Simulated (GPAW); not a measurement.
# PbF2 (Fluorocronite): what the settings do to the optical spectrum, part 2 of 2

How far do the settings move the optical read-outs of PbF2 (Fluorocronite)? The cell comes from an older database entry, whose edges can differ from later determinations, mostly by under a per cent.

GPAW 26.7.0; DFT, PBE, plane-wave PAW (GPAW data sets), scalar-relativistic, RPA, optical limit.

So far. Step 6 (Scissors of 1.2 eV): ε∞ goes from 3.19 to 2.93 and the main peak goes from 8.03 to 9.23 eV, at about the same cost with the bands' step included (this step alone took 16 s, against 16 s). Step 6 (Scissors of 1.2 eV): The most distinct maxima of the Im ε (base run) lie at 5.66, 6.93, 8.03 and 9.48 eV, the highest at 8.03 eV. 

The database entry behind the starting cell differs from later determinations by our own check (0.1 to 0.3 % short, probably kX units), so it need not match the best structure at ambient conditions.

### Step 7. Scissors of 1.6 eV (continued)

The runs together. Table of Im ε by photon energy; read off at these points:

| photon energy (eV) | base run | scissors of 1.6 eV |
| --- | --- | --- |
| 0.000 | 0 | 0 |
| 0.250 | 0.00273 | 0.00145 |
| 0.500 | 0.00550 | 0.00292 |
| 0.750 | 0.00838 | 0.00442 |
| 1.000 | 0.0114 | 0.00598 |
| 1.250 | 0.0147 | 0.00759 |
| 1.500 | 0.0183 | 0.00930 |
| 1.750 | 0.0222 | 0.0111 |
| 2.000 | 0.0268 | 0.0131 |
| 2.250 | 0.0320 | 0.0152 |
| 2.500 | 0.0382 | 0.0176 |
| 2.750 | 0.0457 | 0.0202 |
| 3.000 | 0.0552 | 0.0231 |
| 3.250 | 0.0673 | 0.0265 |
| 3.500 | 0.0838 | 0.0304 |
| 3.750 | 0.108 | 0.0350 |
| 4.000 | 0.145 | 0.0405 |
| 4.250 | 0.216 | 0.0472 |
| 4.500 | 0.415 | 0.0555 |
| 4.750 | 0.790 | 0.0663 |
| 5.000 | 1.37 | 0.0807 |
| 5.250 | 2.89 | 0.101 |
| 5.500 | 3.46 | 0.132 |
| 5.665 | 3.70 | 0.163 |
| 5.750 | 3.46 | 0.185 |
| 6.000 | 2.24 | 0.313 |
| 6.250 | 3.01 | 0.632 |
| 6.334 | 3.17 | 0.766 |
| 6.500 | 2.61 | 1.16 |
| 6.750 | 3.72 | 2.15 |
| 6.930 | 4.36 | 3.41 |
| 7.000 | 4.25 | 3.55 |
| 7.250 | 3.78 | 3.73 |
| 7.500 | 3.40 | 2.53 |
| 7.750 | 3.88 | 2.61 |
| 8.000 | 5.54 | 2.96 |
| 8.250 | 4.14 | 3.07 |
| 8.500 | 2.66 | 4.35 |
| 8.750 | 2.01 | 4.03 |
| 9.000 | 1.99 | 3.51 |
| 9.250 | 2.80 | 3.43 |
| 9.500 | 3.60 | 5.02 |
| 9.617 | 3.31 | 5.70 |
| 9.750 | 2.73 | 5.10 |
| 10.000 | 1.86 | 3.12 |
| 10.250 | 1.71 | 2.21 |
| 10.500 | 1.42 | 1.93 |
| 10.750 | 1.18 | 2.37 |
| 11.000 | 1.27 | 3.53 |
| 11.250 | 1.18 | 3.19 |
| 11.500 | 0.875 | 2.17 |
| 11.750 | 0.713 | 1.71 |
| 12.000 | 0.671 | 1.64 |
| 12.250 | 0.497 | 1.21 |
| 12.500 | 0.546 | 1.25 |
| 12.750 | 0.672 | 1.26 |
| 13.000 | 0.764 | 0.997 |
| 13.250 | 0.837 | 0.778 |
| 13.500 | 0.800 | 0.666 |
| 13.750 | 0.741 | 0.592 |

ε∞ goes from 3.19 to 2.86 and the main peak goes from 8.03 to 9.63 eV, at about the same cost with the bands' step included (this step alone took 17 s, against 16 s).

### Step 8. Scissors of 2 eV

File df.py:

```python
from gpaw.response.df import DielectricFunction

df = DielectricFunction('full.gpw', frequencies={'type': 'nonlinear', 'domega0': 0.03, 'omega2': 8},
                        ecut=50,
                        eta=0.15,
                        nbands=53,
                        eshift=2.0,
                        txt='df.txt')
for direction in ['x']:
    df.get_dielectric_function(xc='RPA', direction=direction, filename=f'df_{direction}.csv')
```

Run with:

```bash
OMP_NUM_THREADS=1 python df.py
```

Numbers of over 12 decimals in the logs are rounded to 6 here.

The program printed:

```text
Using integrator: PointIntegrator
NonLinearFrequencyDescriptor(from 0.000 to 68.379 eV, 503 points)
Nonperiodic BCs:  [False False False]
Using integrator: PointIntegrator
NonLinearFrequencyDescriptor(from 0.000 to 68.379 eV, 503 points)
Nonperiodic BCs:  [False False False]

Calculating chi0 body with:
    Ground state adapter containing:
    Number of spins: 1
    Number of kpoints: 729
    Number of irreducible kpoints: 35
    Number of completely occupied states: 14
    Number of partially occupied states: 14

    Linear response parametrization:
    q_c: [0.0, 0.0, 0.0]
[...]
Calculating chi0 optical extensions with:
    Ground state adapter containing:
    Number of spins: 1
    Number of kpoints: 729
    Number of irreducible kpoints: 35
    Number of completely occupied states: 14
    Number of partially occupied states: 14

    Linear response parametrization:
    Number of frequency points: 503
    Planewave cutoff: 50.0
    Number of bands: 53
    Number of planewaves: 51
    Broadening (eta): 0.15
Integrating chi0 head and wings.

Symmetries of q_c:
    Direct symmetries (Uq -> q): 48
    Indirect symmetries (TUq -> q): 0
In total 48 allowed symmetries.

35 groups of equivalent kpoints. 95.198903% reduction.

Integral kind: spectral function wings
```

It took 18 s on 1 thread of Arm Neoverse V1, shared host; peak memory 0.29 GiB.

Numbers from this step:

- electronic dielectric constant ε∞, mean over x, y and z (by symmetry where fewer were run): 2.790
- main peak of Im epsilon, first axis: 10.03 eV

The Im ε has structure finer than the step of the table below, so its rows give means over 0.5 eV, whole bins alone (the curve runs from 0 to 14.0 eV). Peaks (eV: height): base run 5.66: 3.70, 6.93: 4.36, 8.03: 5.62, 9.48: 3.63; scissors of 2 eV 7.67: 3.74, 8.96: 4.36, 10.03: 5.71, 11.48: 3.64.

The runs together. The Im ε by photon energy; means over each step:

| photon energy (eV) | base run | scissors of 2 eV |
| --- | --- | --- |
| 0.5 | 0.00552 | 0.00256 |
| 1.0 | 0.0115 | 0.00521 |
| 1.5 | 0.0183 | 0.00808 |
| 2.0 | 0.0269 | 0.0113 |
| 2.5 | 0.0384 | 0.0151 |
| 3.0 | 0.0556 | 0.0196 |
| 3.5 | 0.0850 | 0.0254 |
| 4.0 | 0.150 | 0.0331 |
| 4.5 | 0.445 | 0.0440 |
| 5.0 | 1.56 | 0.0607 |
| 5.5 | 3.48 | 0.0897 |
| 6.0 | 2.64 | 0.155 |
| 6.5 | 2.98 | 0.452 |
| 7.0 | 4.10 | 1.57 |
| 7.5 | 3.50 | 3.51 |
| 8.0 | 4.92 | 2.67 |
| 8.5 | 2.79 | 3.00 |
| 9.0 | 2.14 | 4.12 |
| 9.5 | 3.30 | 3.52 |
| 10.0 | 1.99 | 4.99 |
| 10.5 | 1.44 | 2.82 |
| 11.0 | 1.24 | 2.15 |
| 11.5 | 0.901 | 3.30 |
| 12.0 | 0.636 | 2.01 |
| 12.5 | 0.557 | 1.45 |
| 13.0 | 0.760 | 1.25 |
| 13.5 | 0.789 | 0.916 |

ε∞ goes from 3.19 to 2.79 and the main peak goes from 8.03 to 10.0 eV, at about the same cost with the bands' step included (this step alone took 18 s, against 16 s).

### Step 9. Runs side by side

Times include the step that made the bands; memory is that of the last step alone.

Times are for 1 thread of Arm Neoverse V1, shared host. The series side by side:

| no. | run | electronic dielectric constant ε∞, mean over x, y and z (by symmetry where fewer were run) | main peak of Im epsilon, first axis (eV) | time | memory (GiB) |
| --- | --- | --- | --- | --- | --- |
| 1 | dielectric function, RPA | 3.186 | 8.027 | 1.8 min | 0.29 |
| 2 | scissors of 0.4 eV | 3.091 | 8.427 | 1.8 min | 0.29 |
| 3 | scissors of 0.8 eV | 3.005 | 8.828 | 1.8 min | 0.29 |
| 4 | scissors of 1.2 eV | 2.927 | 9.228 | 1.8 min | 0.29 |
| 5 | scissors of 1.6 eV | 2.856 | 9.628 | 1.8 min | 0.29 |
| 6 | scissors of 2 eV | 2.790 | 10.03 | 1.8 min | 0.29 |

### Step 10. Summary of results

```
electronic dielectric constant ε∞, mean over x, y and z (by symmetry where fewer were run) (RPA) : 3.19
main peak of Im epsilon, first axis                                                              : 8.03 eV
```

ε∞ moves most in “scissors of 2 eV” (-12 %), “scissors of 1.6 eV” (-10 %) and “scissors of 1.2 eV” (-8 %). On the mesh the gap is 4.38 eV and the least direct gap 4.56 eV, so on this mesh the band edges lie at different points. Across the runs of step 9 the electronic dielectric constant ε∞, mean over x, y and z (by symmetry where fewer were run) runs from 2.79 (scissors of 2 eV) to 3.19 (dielectric function, RPA). Excitons and phonon-assisted transitions are missing; PBE gaps are as a rule too small, which pulls the onset down and ε∞ up, while the missing spin-orbit coupling works the other way with such heavy atoms. Spin-orbit coupling is left out although heavy atoms are present. The sum runs over mesh points, so small or evenly spaced maxima can still be ripples of the mesh. In this version of GPAW the matrix elements of the optical limit are incomplete, which can lower ε − 1 by up to a tenth where first-row anions or d states rule, and shift it by more in d metals.

[Machine, clock and banner lines and Python warnings are left out of the logs.]

[Logs are printed without paths, hosts, clocks, repeated set-up lines and the standing remarks that a program may print on its own settings, such as how far it seeks lower states.]

[Hosts, paths, dates, database ids (printed as entryN), source tags and the programs' standing remarks are cut or masked in the printed files.]
